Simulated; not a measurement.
# Heat capacity at 200 K and zero-point energy of BePd from three phonon band edges

BePd in the CsCl structure has one light and one heavy atom in its cell, and a gap divides its phonon spectrum. Thermochemical work needs the heat capacity, and a comparison of competing phases needs the zero-point energy. Both are integrals over the whole spectrum. We ask how well three edge frequencies can replace it at 200 K.

## From one oscillator to two groups of branches

In the harmonic approximation a mode of wavenumber ν̃ has the mean energy

E = hcν̃ [½ + 1/(eʸ − 1)], y = hcν̃/(k_B T).

Its derivative with respect to temperature is the heat capacity of the mode:

c = k_B y²eʸ/(eʸ − 1)².

A mole of atoms is half a mole of cells. Each cell contributes three acoustic and three optical modes, so each group has a classical limit of 3R/2.

**Acoustic group.** The first approximation is Debye's: frequency proportional to wavevector, with one slope for all three branches and a spherical zone. The number of modes below ν̃ then grows as ν̃³. With the cut-off at the top of the acoustic branches, ν̃_a, the normalised density is

g(ν̃) = 3ν̃²/ν̃_a³.

Averaging c over this density, with t = hcν̃/(k_B T) and x_a = hcν̃_a/(k_B T), gives

C_a = (3R/2) × 3I/x_a³, I = ∫₀^(x_a) t⁴eᵗ/(eᵗ − 1)² dt.

For small t the integrand is t²(1 − t²/12 + …), hence

C_a ≈ (3R/2)(1 − x_a²/20),

which has the right classical limit.

**Optical group.** The second approximation gives all optical modes one frequency ν̃_E:

C_o = (3R/2) x_E²e^(x_E)/(e^(x_E) − 1)², x_E = hcν̃_E/(k_B T).

For its position we borrow a rough rule from ionic crystals, with two transverse branches at the lower edge and one longitudinal branch at the upper:

ν̃_E = (2ν̃₁ + ν̃₂)/3.

BePd is a metal. Its electrons screen the long-range field that separates these branches in an ionic crystal, and cubic symmetry makes the three optical modes equal at the zone centre. Here the rule is only a way of weighting the band edges.

**Zero-point energy.** The mean wavenumber of the Debye density is

∫₀^(ν̃_a) ν̃ g(ν̃) dν̃ = ¾ν̃_a.

Each atom has 3/2 acoustic and 3/2 optical modes, and each mode carries ½hcν̃. Therefore

Z = (3/2) hc [(3/8)ν̃_a + ½ν̃_E].

## The numbers for BePd

The frequencies are computed values. The starting structure of one or more of the runs came from the Crystallography Open Database.

| quantity | symbol | value | unit | origin |
| --- | --- | --- | --- | --- |
| top of the acoustic branches | ν~_a | 214.5 | cm⁻¹ | computed [1] |
| bottom of the optical branches | ν~_1 | 356.9 | cm⁻¹ | computed [1] |
| top of the optical branches | ν~_2 | 450.1 | cm⁻¹ | computed [1] |
| temperature | T | 200 | K | chosen condition |
| highest second-lowest frequency over the computed wavevectors (about the top of the transverse acoustic branches) | ν~_TA | 183.3 | cm⁻¹ | computed [1] |
| arithmetic mean frequency of the whole spectrum | ⟨ν~⟩ | 265.8 | cm⁻¹ | computed [1] |

[1] Computed: unnamed code, DFT r2SCAN, scalar-relativistic, plane waves, PAW.

Constants: hc/k_B = 1.4388 K per cm⁻¹; R = 8.3145 J/(mol K); 0.12398 meV per cm⁻¹.

The runs behind the computed values (settings):

| task | program | k mesh | q mesh or supercell | cutoff | occupations | volume an atom (Å³) | gap on the mesh (eV) |
| --- | --- | --- | --- | --- | --- | --- | --- |
| phonons by linear response | unnamed code | 16×16×16 | 4×4×4 | 500 eV | methfessel-paxton 0.15 eV | 11.121 | none |

The reduced acoustic cut-off is

x_a = 1.4388 K per cm⁻¹ × 214.5 cm⁻¹ / 200 K = 1.543.

The integral is done by Simpson's rule with eight equal intervals. Each integrand value is multiplied by its weight, the products are added, and the sum is multiplied by a third of the step, 0.1929.

Integrand t⁴eᵗ/(eᵗ − 1)² at 9 even points from 0 to the upper limit (arithmetic):

| t | integrand | Simpson weight |
| --- | --- | --- |
| 0 | 0 | 1 |
| 0.1929 | 0.03709 | 4 |
| 0.3857 | 0.1470 | 2 |
| 0.5786 | 0.3256 | 4 |
| 0.7715 | 0.5665 | 2 |
| 0.9644 | 0.8612 | 4 |
| 1.157 | 1.199 | 2 |
| 1.350 | 1.569 | 4 |
| 1.543 | 1.960 | 1 |

This gives I = 1.090, and

C_a = 1.5 × 8.3145 × 3 × 1.090/1.543³ = 11.10 J/(mol K).

For the optical group,

ν̃_E = (2 × 356.9 + 450.1)/3 = 388.0 cm⁻¹,

x_E = 1.4388 × 388.0/200 = 2.791.

With e^(2.791) = 16.30,

C_o = 1.5 × 8.3145 × 2.791² × 16.30/15.30² = 6.766 J/(mol K).

The optical modes have reached little more than half of their classical limit. The total is

C_V = 11.10 + 6.766 = 17.87 J/(mol K).

The zero-point energy an atom is

Z = 1.5 × 0.12398 meV per cm⁻¹ × (3/8 × 214.5 + 388.0/2) cm⁻¹

Z = 1.5 × 0.12398 × 274.4 = 51.04 meV.

| step | symbol | value | unit |
| --- | --- | --- | --- |
| reduced acoustic cut-off | x_a | 1.543 | – |
| integral of t⁴eᵗ/(eᵗ − 1)² from 0 to the upper limit | I | 1.090 | – |
| acoustic heat capacity a mole of atoms | C_a | 11.10 | J/(mol K) |
| Einstein frequency | ν~_E | 388.0 | cm⁻¹ |
| reduced Einstein frequency | x_E | 2.791 | – |
| optical heat capacity | C_o | 6.766 | J/(mol K) |
| heat capacity | C_V | 17.87 | J/(mol K) |
| zero-point energy an atom | Z | 51.04 | meV |

## Against the full harmonic spectrum

The reference sums the same oscillator formulas over the full phonon spectrum, computed with r2SCAN at the static volume. It tests the replacement of the spectrum by three edges, not the accuracy of the frequencies.

| quantity | estimate | reference | unit | estimate less reference |
| --- | --- | --- | --- | --- |
| heat capacity at 200 K, against the sum over the full harmonic spectrum | 17.87 | 18.12 (a) | J/(mol K) | −0.25 (−1.4 %) |
| zero-point energy an atom, against the sum over the full harmonic spectrum | 51.04 | 49.43 (a) | meV | +1.6 (+3.3 %) |

(a) Full calculation, as in [1].

The heat capacity is 1.4 % low and the zero-point energy 3.3 % high. Both signs mean that the model spectrum lies too high.

The single acoustic cut-off accounts for most of this. It belongs to the longitudinal branch, while the transverse branches end near 183.3 cm⁻¹, which is 31.2 cm⁻¹ lower. Giving those two branches their own Debye cut-off lowers the mean of two branches in six by ¾ of that difference, and so the mean of the whole spectrum by a quarter of it, about 8 cm⁻¹.

Since an atom has three modes, Z = (3/2)hc⟨ν̃⟩, and the 274.4 cm⁻¹ above is the model's mean wavenumber. The full spectrum has 265.8 cm⁻¹, so the excess is 8.6 cm⁻¹, nearly all of it explained.

The same change takes x for the two transverse branches from about 1.5 to 1.3. Together they have the classical limit R, so the heat capacity rises by about R(1.5² − 1.3²)/20, or 0.2 J/(mol K). This is most of the missing 0.25 J/(mol K).

The small remainder is the balance of two errors of opposite sign. In the full calculation the acoustic mean lies roughly 4 cm⁻¹ below that of the Debye model with separate cut-offs, while the optical mean lies roughly 2 cm⁻¹ above ν̃_E. The choice of ν̃_E matters: the midpoint of the optical band lies about 16 cm⁻¹ higher and would raise Z by a further 3 % or so. Part of the agreement therefore rests on a weighting that has no firm basis in a metal.

A measured heat capacity would also contain the electronic part and the effects of thermal expansion, which both sides of this comparison omit.

## A rule of thumb

For a two-atom crystal like this one, with a phonon gap and a temperature at which x_a is about 1.5 or less, three edge frequencies give the harmonic heat capacity and zero-point energy to a few per cent. If the top of the transverse acoustic branches is known, those branches should have their own cut-off.

One example supports the rule; it does not establish it for other compounds. It should not be carried to low temperature. There I tends to a constant and C_a varies as 1/x_a³, so a relative error in the cut-off enters threefold, and the proper cut-off follows from the sound velocities, not from the top of the branches. Nor does the gap imply a visible shoulder in the heat capacity near 3R/2: that needs optical modes many times higher than the acoustic ones, and in BePd the lower optical edge is less than twice the acoustic top.

Measured cost of this study's runs, whether or not they are used above (r2SCAN, BePd, 2 atoms, cutoff 500 eV), all on 4 threads of Arm Neoverse V2, shared host:

| run | k-mesh | q-mesh | wall time |
| --- | --- | --- | --- |
| cell relaxation | 14×14×14 | – | 4.4 s |
| cell relaxation | 16×16×16 | – | 5.3 s |
| DFPT phonons | 16×16×16 | 4×4×4 | 22 min |
